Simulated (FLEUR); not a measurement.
## Magnetic state of Mn3ZnC from several starts

Does Mn3ZnC prefer parallel or opposed moments?

Calculated with FLEUR MaX-R8.1; PBE; all-electron FLAPW, Dirac cores, scalar-relativistic bands.

**1. The starting structure**

Symmetry: Pm-3m, No. 221, cubic system. The conventional cell has a = 3.876 Å, b = 3.876 Å, c = 3.876 Å, α = 90.00°, β = 90.00°, γ = 90.00°. Mn has 2 C at 1.94 Å and 4 Zn at 2.74 Å and 8 Mn at 2.74 Å nearest. Nearest to Zn lie 12 Mn at 2.74 Å. C has 6 Mn at 1.94 Å nearest. Farther neighbours are not listed.

Structure file:

```
Mn Zn C
1.0
     3.87554    0.00000    0.00000
     0.00000    3.87554    0.00000
     0.00000    0.00000    3.87554
Mn Zn C
3 1 1
Cartesian
  0.0000 1.9378 1.9378
  1.9378 1.9378 0.0000
  1.9378 0.0000 1.9378
  0.0000 0.0000 0.0000
  1.9378 1.9378 1.9378
```

The cell comes from a database of computed structures and need not be the stable phase.

**2. Run 1 (ferro +++)**

The parallel start is the test of whether parallel moments hold.

inpgen writes inp.xml from crystal.txt; cutoffs, mixing, functional, smearing and local orbitals are then set in the file. The k list default-1 (kpts.xml, not shown) is a Γ-centred 8×8×8 mesh; where the ranks do not divide the number of points, some are split in two of half the weight.

inp.xml reads:

```
<?xml version="1.0" encoding="UTF-8" standalone="no"?>
<fleurInput fleurInputVersion="0.39">
   <comment>
      Mn3ZnC
   </comment>
   <calculationSetup>
      <cutoffs Kmax="4.4" Gmax="13.2" GmaxXC="13.2" numbands="0"/>
      <scfLoop itmax="90" minDistance="0.00002" maxIterBroyd="15" imix="Anderson" alpha="0.05" precondParam="0.0" spinf="2.0" sdNocoIR="T"/>
      <coreElectrons ctail="T" frcor="F" kcrel="0" coretail_lmax="0"/>
      <xcFunctional name="pbe" relativisticCorrections="F"/>
      <magnetism jspins="2"/>
      <soc l_soc="F" theta="0.0" phi="0.0" spav="F"/>
      <expertModes spex="0" secvar="F"/>
      <geometryOptimization l_f="F" forcealpha="1.0" forcemix="BFGS" epsdisp="0.00001" epsforce="0.00001"/>
      <ldaU l_linMix="F" mixParam="0.05" spinf="1.0"/>
   </calculationSetup>
   <cell>
      <bzIntegration valenceElectrons="61.0" mode="hist" fermiSmearingEnergy="0.00183747">
         <kPointListSelection listName="default-1"/>
         <xi:include xmlns:xi="http://www.w3.org/2001/XInclude" href="kpts.xml"> </xi:include>
      </bzIntegration>
      <xi:include xmlns:xi="http://www.w3.org/2001/XInclude" href="sym.xml"> </xi:include>
      <bulkLattice scale="1.0">
         <bravaisMatrix>
            <row-1>    7.3237035157539099     0.0000000000000000     0.0000000000000000</row-1>
            <row-2>    0.0000000000000000     7.3237035157539099     0.0000000000000000</row-2>
            <row-3>    0.0000000000000000     0.0000000000000000     7.3237035157539099</row-3>
         </bravaisMatrix>
      </bulkLattice>
   </cell>
   <atomSpecies>
      <species name="Manganese 3.501" element="Mn" atomicNumber="25">
         <mtSphere radius="2.28" gridPoints="753" logIncrement="0.016"/>
         <atomicCutoffs lmax="8" lnonsphr="6"/>
         <electronConfig flipSpins="F">
            <coreConfig>(1s1/2) (2s1/2) (2p1/2) (2p3/2)</coreConfig>
            <valenceConfig>(3s1/2) (3p1/2) (3p3/2) (4s1/2) (3d3/2) (3d5/2)</valenceConfig>
            <stateOccupation state="(3d3/2)" spinUp="1.2505" spinDown="0.7495"/>
            <stateOccupation state="(3d5/2)" spinUp="3.0" spinDown="0.0"/>
         </electronConfig>
         <energyParameters s="4" p="4" d="3" f="4"/>
         <lo type="SCLO" l="0" n="3" eDeriv="0"/>
         <lo type="SCLO" l="1" n="3" eDeriv="0"/>
      </species>
      <species name="Zinc (Zn)" element="Zn" atomicNumber="30">
         <mtSphere radius="2.77" gridPoints="915" logIncrement="0.014"/>
         <atomicCutoffs lmax="10" lnonsphr="8"/>
         <electronConfig flipSpins="F">
            <coreConfig>(1s1/2) (2s1/2) (2p1/2) (2p3/2) (3s1/2) (3p1/2) (3p3/2)</coreConfig>
            <valenceConfig>(4s1/2) (3d3/2) (3d5/2)</valenceConfig>
         </electronConfig>
         <energyParameters s="4" p="4" d="3" f="4"/>
      </species>
      <species name="Carbon (C)" element="C" atomicNumber="6">
         <mtSphere radius="1.29" gridPoints="427" logIncrement="0.024"/>
         <atomicCutoffs lmax="6" lnonsphr="4"/>
         <electronConfig flipSpins="F">
            <coreConfig>(1s1/2)</coreConfig>
            <valenceConfig>(2s1/2) (2p1/2) (2p3/2)</valenceConfig>
            <stateOccupation state="(2p1/2)" spinUp="0.333333" spinDown="0.333333"/>
            <stateOccupation state="(2p3/2)" spinUp="0.666667" spinDown="0.666667"/>
         </electronConfig>
         <energyParameters s="2" p="2" d="3" f="4"/>
      </species>
   </atomSpecies>
   <atomGroups>
      <atomGroup species="Manganese 3.501">
         <relPos label="                   1">.0000000000 1.000/2.000 1.000/2.000</relPos>
         <relPos label="                   2">1.000/2.000 1.000/2.000 .0000000000</relPos>
         <relPos label="                   3">1.000/2.000 .0000000000 1.000/2.000</relPos>
         <force calculate="T" relaxXYZ="TTT"/>
      </atomGroup>
      <atomGroup species="Zinc (Zn)">
         <relPos label="                   4">.0000000000 .0000000000 .0000000000</relPos>
         <force calculate="T" relaxXYZ="TTT"/>
      </atomGroup>
      <atomGroup species="Carbon (C)">
         <relPos label="                   5">1.000/2.000 1.000/2.000 1.000/2.000</relPos>
         <force calculate="T" relaxXYZ="TTT"/>
      </atomGroup>
   </atomGroups>
   <output dos="F" band="F" slice="F">
      <bandDOS minEnergy="-.5*Htr" maxEnergy="0.5*Htr" sigma="0.015" storeEVData="T"/>
      <plotting iplot="0" polar="F">
         <plot TwoD="T" vec1="  1.0  0.0  0.0" vec2="  0.0  1.0  0.0" vec3="  0.0  0.0  1.0" zero="  0.0  0.0  0.0" file="plot"/>
      </plotting>
      <moessbauerParams electricFieldGradient="F" isomerShift="F" coreHyperfine="F" valenceHyperfine="F"/>
   </output>
</fleurInput>
```

crystal.txt reads:

```
Mn3ZnC
&input film=F cartesian=F /
3.87553700000  0.00000000000  0.00000000000
0.00000000000  3.87553700000  0.00000000000
0.00000000000  0.00000000000  3.87553700000
1.8897261246
1.0 1.0 1.0

5
25 0.00000000000  0.50000000000  0.50000000000 : 3.501
25 0.50000000000  0.50000000000  0.00000000000 : 3.501
25 0.50000000000  0.00000000000  0.50000000000 : 3.501
30 0.00000000000  0.00000000000  0.00000000000
6 0.50000000000  0.50000000000  0.50000000000

&kpt div1=8 div2=8 div3=8 gamma=T /
```

The run is started by

```
OMP_NUM_THREADS=1 inpgen -f crystal.txt > inpgen.log  # inp.xml is then edited as shown
OMP_NUM_THREADS=1 mpirun -n 4 fleur_MPI > fleur.log
```

The program printed:

```text
Welcome to FLEUR        (www.flapw.de)
      MaX-Release 8.1          (www.max-centre.eu)

 ========== k-point set info ==========
 Selected k-point list: default-1
 k-point list type: mesh
 0 x 0 x 0
 Number of k points: 36

 ------------Calculation Setup---------------------------
 Number of MPI-tasks      :            4
 Number of PE/node        :            4
 Number of OMP-threads    :            1
 k-points in parallel     :            4
 pe's per k-point         :            1
 No of k-point loops      :            9
 Eigenvalue solver        :       lapack
 Number of basis functions:          617
 Approximate size of matrices (H+S) per k-point:         0.006 GB
 --------------------------------------------------------
 Iteration:     1   Distance:      26.58423318 me/bohr^3
 Iteration:     2   Distance:      20.72710418 me/bohr^3
 Iteration:     3   Distance:      10.80578368 me/bohr^3
 Iteration:     4   Distance:      11.31726906 me/bohr^3
 Iteration:     5   Distance:      11.08919965 me/bohr^3
 Iteration:     6   Distance:       7.23911414 me/bohr^3
 Iteration:     7   Distance:       5.05567286 me/bohr^3
 Iteration:     8   Distance:       5.39679021 me/bohr^3
 Iteration:     9   Distance:       3.72377885 me/bohr^3
 Iteration:    10   Distance:       3.78595674 me/bohr^3
 Iteration:    11   Distance:       1.38026549 me/bohr^3
 Iteration:    12   Distance:       1.27836974 me/bohr^3
 Iteration:    13   Distance:       0.32443483 me/bohr^3
 Iteration:    14   Distance:       0.32376254 me/bohr^3
 Iteration:    15   Distance:       0.03778160 me/bohr^3
 Iteration:    16   Distance:       0.03640387 me/bohr^3
 Iteration:    17   Distance:       0.02625717 me/bohr^3
 Iteration:    18   Distance:       0.01794001 me/bohr^3
 Iteration:    19   Distance:       0.00843805 me/bohr^3
 Iteration:    20   Distance:       0.00418530 me/bohr^3
 Iteration:    21   Distance:       0.00400177 me/bohr^3
 Iteration:    22   Distance:       0.00160196 me/bohr^3
 Iteration:    23   Distance:       0.00093252 me/bohr^3
 Iteration:    24   Distance:       0.00050778 me/bohr^3
 Iteration:    25   Distance:       0.00012895 me/bohr^3
 Iteration:    26   Distance:       0.00002630 me/bohr^3
 Iteration:    27   Distance:       0.00002616 me/bohr^3
 Iteration:    28   Distance:       0.00001625 me/bohr^3

 ********************************************************************
 Run finished successfully
 Stop message:
   all done
 ********************************************************************

--- out.xml (last complete iteration) ---
<iteration numberForCurrentRun="   28" overallNumber="   28">
         [... left out ...]
         <bandgap value="0.0060505203" units="eV"/>
         <sumValenceSingleParticleEnergies value="-30.7135886307" units="Htr"/>
         <FermiEnergy value="0.4001986985" units="Htr"/>
         <valenceDensity>
            <mtCharges spin="1">
               <mtCharge atomType="1" total="8.0922555" s="1.1509273" p="3.1811218" d="3.7360381" f="0.0184133"/>
               <mtCharge atomType="2" total="5.9034812" s="0.4223174" p="0.4205658" d="5.0127897" f="0.0326295"/>
               <mtCharge atomType="3" total="0.8514697" s="0.3146645" p="0.5268042" d="0.0090098" f="0.0008690"/>
            </mtCharges>
            <mtCharges spin="2">
               <mtCharge atomType="1" total="5.7014399" s="1.1436690" p="3.1802592" d="1.3523056" f="0.0191402"/>
               <mtCharge atomType="2" total="6.0262213" s="0.4812937" p="0.5585259" d="4.9614522" f="0.0182202"/>
               <mtCharge atomType="3" total="0.9754875" s="0.3299173" p="0.6385878" d="0.0065273" f="0.0004032"/>
            </mtCharges>
            <spinDependentCharge spin="1" total="33.9849390" interstitial="2.9532218" mtSpheres="31.0317172"/>
            <spinDependentCharge spin="2" total="27.0150610" interstitial="2.9090325" mtSpheres="24.1060285"/>
            <totalCharge value="61.0000000000"/>
         </valenceDensity>
         [... left out ...]
         <allElectronCharges>
            <spinDependentCharge spin="1" total="58.9849390" interstitial="2.9534874" mtSpheres="56.0314516"/>
            <spinDependentCharge spin="2" total="52.0150610" interstitial="2.9093028" mtSpheres="49.1057582"/>
            <totalCharge value="110.9999999819"/>
         </allElectronCharges>
         <magneticMomentsInMTSpheres units="muBohr">
            <globalMagMoment atomType="1" vec="0.00000   0.00000   2.39082"/>
            <localMagMoment atomType="1" vec="0.00000   0.00000   2.39082"/>
            <globalMagMoment atomType="2" vec="0.00000   0.00000  -0.12274"/>
            <localMagMoment atomType="2" vec="0.00000   0.00000  -0.12274"/>
            <globalMagMoment atomType="3" vec="0.00000   0.00000  -0.12402"/>
            <localMagMoment atomType="3" vec="0.00000   0.00000  -0.12402"/>
         </magneticMomentsInMTSpheres>
         <moessbauerParams unitsHFF="kG" unitsIS="e/bohr^3" unitsEFG="Htr/bohr^2">
         </moessbauerParams>
         <totalEnergy value="    -5310.1998344422" units="Htr">
            <sumOfEigenvalues value="    -3053.1161320051">
               <coreElectrons value="-3022.4025433744"/>
               <valenceElectrons value="-30.7135886307"/>
            </sumOfEigenvalues>
            <densityCoulombPotentialIntegral value="-8136.4807490100"/>
            <densityEffectivePotentialIntegral value="-8440.3160577468"/>
            <chargeDenXCDenIntegral value="-234.0822847868"/>
            <FockExchangeEnergyValence value="0.0000000000"/>
            <FockExchangeEnergyCore value="0.0000000000"/>
            <atomTypeDependentContributions atomType="1">
               <electronNucleiInteractionDifferentMTs value="4142.5890635845"/>
               <MadelungTerm value="-32.2647893797"/>
            </atomTypeDependentContributions>
            <atomTypeDependentContributions atomType="2">
               <electronNucleiInteractionDifferentMTs value="2167.4306950107"/>
               <MadelungTerm value="-6.8657216797"/>
            </atomTypeDependentContributions>
            <atomTypeDependentContributions atomType="3">
               <electronNucleiInteractionDifferentMTs value="41.0616499178"/>
               <MadelungTerm value="-4.8651813195"/>
            </atomTypeDependentContributions>
            <tkbTimesEntropy value="0.0007353842"/>
            <freeEnergy value="-5310.2005698263"/>
            <extrapolationTo0K value="-5310.2002021342"/>
         </totalEnergy>
         <densityConvergence units="me/bohr^3">
            <chargeDensity spin="1" distance="0.0000102118"/>
            <chargeDensity spin="2" distance="0.0000068746"/>
            <overallChargeDensity distance="0.0000062393"/>
            <spinDensity distance="0.0000162528"/>
         </densityConvergence>
      </iteration>
```

Elapsed: 77 s, on 4 MPI ranks of Arm Neoverse V2, shared host; peak memory 0.3 GiB.

Spin moment in the muffin-tin sphere by atom:

| atom | spin moment in the muffin-tin sphere (μB) |
| --- | --- |
| Mn1 | 2.39 |
| Mn2 | 2.39 |
| Mn3 | 2.39 |
| Zn4 | -0.12 |
| C5 | -0.12 |

This step gave:

```yaml
free_energy: -144497.9187 eV
program_s_band_gap_on_this_mesh_in_a_metal_only_a_level_spacing: 0.006051 eV
magnetization: 6.970 μB
final_state: ferromagnetic, with opposed induced moments
```

After 28 cycles the largest moment stands at 2.39 μB.

**3. Run 2 (ferri ++-)**

An opposed order shows whether neighbours prefer unlike signs.

Changes to inp.xml since step 2:

```diff
@@ -44,2 +44,15 @@
       </species>
+      <species name="Manganese -3.501" element="Mn" atomicNumber="25">
+         <mtSphere radius="2.28" gridPoints="753" logIncrement="0.016"/>
+         <atomicCutoffs lmax="8" lnonsphr="6"/>
+         <electronConfig flipSpins="F">
+            <coreConfig>(1s1/2) (2s1/2) (2p1/2) (2p3/2)</coreConfig>
+            <valenceConfig>(3s1/2) (3p1/2) (3p3/2) (4s1/2) (3d3/2) (3d5/2)</valenceConfig>
+            <stateOccupation state="(3d3/2)" spinUp="0.7495" spinDown="1.2505"/>
+            <stateOccupation state="(3d5/2)" spinUp="0.0" spinDown="3.0"/>
+         </electronConfig>
+         <energyParameters s="4" p="4" d="3" f="4"/>
+         <lo type="SCLO" l="0" n="3" eDeriv="0"/>
+         <lo type="SCLO" l="1" n="3" eDeriv="0"/>
+      </species>
       <species name="Zinc (Zn)" element="Zn" atomicNumber="30">
@@ -69,2 +82,5 @@
          <relPos label="                   2">1.000/2.000 1.000/2.000 .0000000000</relPos>
+         <force calculate="T" relaxXYZ="TTT"/>
+      </atomGroup>
+      <atomGroup species="Manganese -3.501">
          <relPos label="                   3">1.000/2.000 .0000000000 1.000/2.000</relPos>
```

Changes to crystal.txt since step 2:

```diff
@@ -11,3 +11,3 @@
 25 0.50000000000  0.50000000000  0.00000000000 : 3.501
-25 0.50000000000  0.00000000000  0.50000000000 : 3.501
+25 0.50000000000  0.00000000000  0.50000000000 : -3.501
 30 0.00000000000  0.00000000000  0.00000000000
```

The program printed:

```text
[banner, memory and clock lines left out]
Welcome to FLEUR        (www.flapw.de)
      MaX-Release 8.1          (www.max-centre.eu)

 ========== k-point set info ==========
 Selected k-point list: default-1
 k-point list type: mesh
 0 x 0 x 0
 Number of k points: 76

 ------------Calculation Setup---------------------------
 Number of PE/node        :            4
 Number of OMP-threads    :            1
 k-points in parallel     :            4
 pe's per k-point         :            1
 No of k-point loops      :           19
 Eigenvalue solver        :       lapack
 Number of basis functions:          617
 Approximate size of matrices (H+S) per k-point:         0.006 GB
 Iteration:     1   Distance:      27.16192832 me/bohr^3
 Iteration:     2   Distance:      21.61881577 me/bohr^3
 Iteration:     3   Distance:      10.87757790 me/bohr^3
 Iteration:     4   Distance:      10.32169905 me/bohr^3
 Iteration:     5   Distance:      10.00647644 me/bohr^3
 Iteration:     6   Distance:       7.67995782 me/bohr^3
 Iteration:     7   Distance:       6.52993198 me/bohr^3
 Iteration:     8   Distance:       5.77406810 me/bohr^3
 Iteration:     9   Distance:       4.94179423 me/bohr^3
 Iteration:    10   Distance:       4.01043262 me/bohr^3
[... 36 iterations left out ...]
 Iteration:    47   Distance:       0.00064637 me/bohr^3
 Iteration:    48   Distance:       0.00050484 me/bohr^3
 Iteration:    49   Distance:       0.00037152 me/bohr^3
 Iteration:    50   Distance:       0.00014630 me/bohr^3
 Iteration:    51   Distance:       0.00021434 me/bohr^3
 Iteration:    52   Distance:       0.00009882 me/bohr^3
 Iteration:    53   Distance:       0.00007190 me/bohr^3
 Iteration:    54   Distance:       0.00003307 me/bohr^3
 Iteration:    55   Distance:       0.00007091 me/bohr^3
 Iteration:    56   Distance:       0.00001615 me/bohr^3

 ********************************************************************
 Run finished successfully
 Stop message:
   all done
 ********************************************************************

--- out.xml (last complete iteration) ---
<iteration numberForCurrentRun="   56" overallNumber="   56">
         [... left out ...]
         <bandgap value="0.0051811021" units="eV"/>
         <sumValenceSingleParticleEnergies value="-30.8164245263" units="Htr"/>
         <FermiEnergy value="0.3978375622" units="Htr"/>
         <valenceDensity>
            <mtCharges spin="1">
               <mtCharge atomType="1" total="7.7597476" s="1.1573330" p="3.1896852" d="3.3887373" f="0.0183339"/>
               <mtCharge atomType="2" total="5.5967659" s="1.1347769" p="3.1744677" d="1.2617396" f="0.0192891"/>
               <mtCharge atomType="3" total="5.9460437" s="0.4460569" p="0.4636308" d="4.9971426" f="0.0275794"/>
               <mtCharge atomType="4" total="0.9053587" s="0.3195205" p="0.5770433" d="0.0079972" f="0.0007133"/>
            </mtCharges>
            <mtCharges spin="2">
               <mtCharge atomType="1" total="6.0332712" s="1.1392459" p="3.1791285" d="1.6894897" f="0.0191129"/>
               <mtCharge atomType="2" total="8.1717679" s="1.1689111" p="3.2004052" d="3.7783318" f="0.0185523"/>
               <mtCharge atomType="3" total="5.9793383" s="0.4630414" p="0.4949703" d="4.9857548" f="0.0253307"/>
               <mtCharge atomType="4" total="0.9233012" s="0.3217670" p="0.5927830" d="0.0079722" f="0.0007008"/>
            </mtCharges>
            <spinDependentCharge spin="1" total="30.9073955" interstitial="2.9397321" mtSpheres="27.9676634"/>
            <spinDependentCharge spin="2" total="30.0926045" interstitial="2.9516548" mtSpheres="27.1409497"/>
            <totalCharge value="61.0000000000"/>
         </valenceDensity>
         [... left out ...]
         <magneticMomentsInMTSpheres units="muBohr">
            <globalMagMoment atomType="1" vec="0.00000   0.00000   1.72648"/>
            <localMagMoment atomType="1" vec="0.00000   0.00000   1.72648"/>
            <globalMagMoment atomType="2" vec="0.00000   0.00000  -2.57500"/>
            <localMagMoment atomType="2" vec="0.00000   0.00000  -2.57500"/>
            <globalMagMoment atomType="3" vec="0.00000   0.00000  -0.03329"/>
            <localMagMoment atomType="3" vec="0.00000   0.00000  -0.03329"/>
            <globalMagMoment atomType="4" vec="0.00000   0.00000  -0.01794"/>
            <localMagMoment atomType="4" vec="0.00000   0.00000  -0.01794"/>
         </magneticMomentsInMTSpheres>
         [... left out ...]
         <totalEnergy value="    -5310.1912690212" units="Htr">
            <sumOfEigenvalues value="    -3053.4179727650">
               <coreElectrons value="-3022.6015482387"/>
               <valenceElectrons value="-30.8164245263"/>
            </sumOfEigenvalues>
            <densityCoulombPotentialIntegral value="-8136.7533192893"/>
            <densityEffectivePotentialIntegral value="-8440.4977175766"/>
            <chargeDenXCDenIntegral value="-234.0153199492"/>
            <FockExchangeEnergyValence value="0.0000000000"/>
            <FockExchangeEnergyCore value="0.0000000000"/>
         [... left out ...]
            <tkbTimesEntropy value="0.0014987089"/>
            <freeEnergy value="-5310.1927677301"/>
            <extrapolationTo0K value="-5310.1920183756"/>
         </totalEnergy>
         <densityConvergence units="me/bohr^3">
            <chargeDensity spin="1" distance="0.0000076170"/>
            <chargeDensity spin="2" distance="0.0000090975"/>
            <overallChargeDensity distance="0.0000045720"/>
            <spinDensity distance="0.0000161451"/>
         </densityConvergence>
      </iteration>
```

Elapsed: 5.2 min, on 4 MPI ranks; peak memory 0.38 GiB; 21 min of CPU time.

Spin moment in the muffin-tin sphere by atom:

| atom | spin moment in the muffin-tin sphere (μB) |
| --- | --- |
| Mn1 | 1.73 |
| Mn2 | 1.73 |
| Mn3 | -2.58 |
| Zn4 | -0.03 |
| C5 | -0.02 |

Read from the output:

- free energy: -144497.7064 eV
- program's band gap on this mesh (in a metal only a level spacing): 0.005181 eV
- magnetization: 0.8148 μB
- final state: ferrimagnetic

It lies 70.8 meV a seeded atom over the first start, and its largest moment is 2.58 μB against 2.39 μB.

(Continued in part 2 of 2.)

[Logs and program files are shortened in this print: banners, set-up blocks, solver, clock and traceback lines can be left out without a mark of their own.]

[Logs are printed without paths, hosts, clocks, repeated set-up lines and the standing remarks that a program may print on its own settings, such as how far it seeks lower states.]

[Hosts, paths, dates, database ids (printed as entryN), source tags and the programs' standing remarks are cut or masked in the printed files.]

[Where a cell is said to come from a database of computed structures, the database is the Materials Project.]
